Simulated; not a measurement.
# G0W0 on several functionals: CdTe (F-43m)

One-shot GW is not self-consistent; how far does the start matter for CdTe (F-43m)?

Method: G0W0 on several functionals, plane waves, PAW.

Report form: the programs' logs are mostly left out.

In doubt: masses and optical values from hybrid runs of this build are listed as unsure (step 4), which bears on the screening that GW takes from such a start.

## Step 1: The structure

It takes space group F-43m (No. 216, cubic). Conventional cell: a = 6.480 Å, b = 6.480 Å, c = 6.480 Å, α = 90.00°, β = 90.00°, γ = 90.00°. Nearest to Cd lie 4 Te at 2.81 Å. Nearest to Te lie 4 Cd at 2.81 Å. Farther neighbours and most contacts between anions are not listed.

The cell and positions come from the Crystallography Open Database and are kept as given unless a step says otherwise. Spin-orbit coupling is left out unless a step names it. The default PAW set here is soft_2. Its files were made with PBE.

## Step 2: G0W0 on PBE

Now the one-shot GW correction: screening in the RPA, then the self-energy of the levels asked for.

This step: G0W0 on PBE, plane waves, PAW.

The input, input.yaml:

```yaml
crystal:
  lattice:
    - [0.0, 3.24, 3.24]
    - [3.24, 0.0, 3.24]
    - [3.24, 3.24, 0.0]
  atoms:
    - { symbol: Cd, position: [0.0, 0.0, 0.0] }
    - { symbol: Te, position: [0.25, 0.25, 0.25] }
kpoints:
  mp_grid: { grid: [4, 4, 4] }
hamiltonian:
  xc: pbe
scf:
  occupations: { method: fixed }
gw:
  n_empty_bands: 203
  ecut_chi: 120
  qp_bands: [v2, c2]
  qp_kpoints: band_edges
  screening: { model: contour_deformation }
```

Command:

```
dft run input.yaml --threads 3 --pin off --max-ram 92160MiB --backend cuda --events-out ev --progress --plain --runs-dir out --devices 1 --max-vram 13GiB  # rebuilt from the run's record
```

Elapsed: 8.3 s, on 1 × NVIDIA H100 80GB HBM3 (shared by 6 runs) with 3 threads of AMD EPYC 7R13 (Zen 3), shared host; peak memory 1.2 GiB; 10 s of CPU time.

This step gave:

```yaml
bands_summed: 221
rpa_eps_infinity_on_this_mesh_eigenvalues: 26.12, 26.12, 26.12
plane_waves_in_the_screening_matrix: 181
q_points_in_the_mesh: 64
g0w0_gap_on_the_mesh: 1.371 eV
k_of_the_valence_top: 0, 0, 0
k_of_the_conduction_bottom: 0, 0, 0
starting_gap_on_the_mesh: 0.7616 eV
z_at_the_valence_top: 0.7367
z_at_the_conduction_bottom: 0.7586
least_direct_g0w0_gap_on_the_computed_points: 1.371 eV
```

The gap on the mesh goes from 0.76 eV to 1.37 eV, a correction of +0.61 eV. Between the two edge states, bare exchange in place of the xc potential would open the gap by 6.00 eV, and correlation takes back 5.39 eV.

## Step 3: G0W0 on r2SCAN

One-shot GW remembers its start. Another functional's orbitals and levels show by how much.

This step: G0W0 on r2SCAN, plane waves, PAW.

Changes to input.yaml since step 2:

```diff
@@ -11,3 +11,3 @@
 hamiltonian:
-  xc: pbe
+  xc: r2scan
 scf:
```

Run time: 7.9 s. Hardware: 1 × NVIDIA H100 80GB HBM3 (shared by 6 runs) with 3 threads; peak memory 1.3 GiB; 13 s of CPU time.

Numbers from this step:

- bands summed: 221
- RPA ε∞ on this mesh (eigenvalues): 11.81, 11.81, 11.81
- plane waves in the screening matrix: 181
- q-points in the mesh: 64
- G0W0 gap on the mesh: 1.700 eV
- k of the valence top: 0, 0, 0
- k of the conduction bottom: 0, 0, 0
- starting gap on the mesh: 1.272 eV
- Z at the valence top: 0.7639
- Z at the conduction bottom: 0.7853
- least direct G0W0 gap on the computed points: 1.700 eV

Against the run with 4×4×4 mesh, 203 empty bands, screening to 120 eV on PBE, the gap moves by +0.33 eV, while the start moved by +0.51 eV.

## Step 4: G0W0 on HSE06

This step: G0W0 on HSE06, plane waves, PAW.

Changes to input.yaml since step 3:

```diff
@@ -11,3 +11,3 @@
 hamiltonian:
-  xc: r2scan
+  xc: hse06
 scf:
```

It took 21 s on 1 × NVIDIA H100 80GB HBM3 (shared by 6 runs) with 3 threads; peak memory 1.3 GiB.

Numbers from this step:

| Property | Result |
| --- | --- |
| bands summed | 221 |
| RPA ε∞ on this mesh (eigenvalues) | 8.864, 8.864, 8.864 |
| plane waves in the screening matrix | 181 |
| G0W0 gap on the mesh | 1.900 eV |
| k of the valence top | 0, 0, 0 |
| k of the conduction bottom | 0, 0, 0 |
| starting gap on the mesh | 1.654 eV |
| least direct G0W0 gap on the computed points | 1.900 eV |

Against the run with 4×4×4 mesh, 203 empty bands, screening to 120 eV on r2SCAN, the gap moves by +0.20 eV, while the start moved by +0.38 eV.

## Step 5: The starts together

All on the 4×4×4 mesh with 203 empty bands and screening to 120 eV. Times are wall times on 1 × NVIDIA H100 80GB HBM3 (shared by 6 runs) with 3 threads of AMD EPYC 7R13 (Zen 3), shared host, good to a factor of about two.

| start | starting gap (eV) | shift (eV) | G0W0 gap (eV) | RPA ε∞ (harmonic mean) | Z (valence, conduction) | time |
| --- | --- | --- | --- | --- | --- | --- |
| PBE | 0.76 | +0.61 | 1.37 | 26.12 | 0.74, 0.76 | 8.3 s |
| r2SCAN | 1.27 | +0.43 | 1.70 | 11.81 | 0.76, 0.79 | 7.9 s |
| HSE06 | 1.65 | +0.25 | 1.90 | 8.86 | 0.78, 0.80 | 21 s |

How the two edges are built up, in eV (the quasiparticle level is the starting level plus Σx plus Σc less Vxc):

| run | edge | start | Σx | Σc | Vxc | Z | QP |
| --- | --- | --- | --- | --- | --- | --- | --- |
| PBE | valence top | 7.49 | -17.92 | 1.52 | -15.88 | 0.74 | 6.98 |
| PBE | conduction bottom | 8.25 | -9.35 | -3.87 | -13.31 | 0.76 | 8.35 |
| r2SCAN | valence top | 7.24 | -17.95 | 1.44 | -16.10 | 0.76 | 6.83 |
| r2SCAN | conduction bottom | 8.51 | -9.03 | -3.84 | -12.89 | 0.79 | 8.53 |
| HSE06 | valence top | 6.99 | -17.73 | 1.31 | -16.15 | 0.78 | 6.72 |
| HSE06 | conduction bottom | 8.65 | -8.87 | -3.78 | -12.63 | 0.80 | 8.62 |

For a hybrid start, Vxc holds its share of exact exchange.

## Step 6: Summary of results

```json
{"G0W0@PBE": "1.37 eV (start 0.76 eV)", "G0W0@r2SCAN": "1.70 eV (start 1.27 eV)", "G0W0@HSE06": "1.90 eV (start 1.65 eV)", "known limits": "not at the basis limit; mesh may overstate the screening; no spin-orbit coupling; coarse k mesh"}
```

In words: The starting gaps span 0.89 eV and the G0W0 gaps 0.53 eV. Between PBE and HSE06, 0.53 eV of the 0.89 eV survives, 59 %. HSE06 screens less than PBE (ε∞ 8.86 against 26.12). Of the 0.53 eV by which its G0W0 gap is higher, the correlation part gives +0.30 eV, and exchange with the one-particle terms, which follow the orbitals, +0.23 eV. The smallest correction, +0.25 eV, is on HSE06, the start nearest to reproducing itself. Bands and cutoff are finite, so the gap is not at the basis limit. The miss can reach some tenths of an eV and take either sign; the mesh is an error of its own. The 4×4×4 mesh is coarse for this cell (its supercell is 18 Å along the shortest edge). The RPA ε∞ on it, from the PBE start, is 26.12; such meshes misread the long-range screening, most where the gap is narrow. For the PBE start: The RPA ε∞ on this mesh reaches over 25; with a narrow direct gap a coarse mesh can overstate it, and the correction is then too small. The many-body steps are scalar-relativistic: spin-orbit coupling is not in them.

[Paths, hosts, dates, memory and timing lines, banners, echoed tables and standing remarks are left out of the program output.]

[Logs are printed without paths, hosts, clocks, repeated set-up lines and the standing remarks that a program may print on its own settings, such as how far it seeks lower states.]

[Runs of the session that timed out or met a known fault of the program may be left out.]

[Cells called generated may have been cut or substituted from an entry of the Crystallography Open Database or the Materials Project.]

[Hosts, paths, dates, database ids (printed as entryN), source tags and the programs' standing remarks are cut or masked in the printed files.]
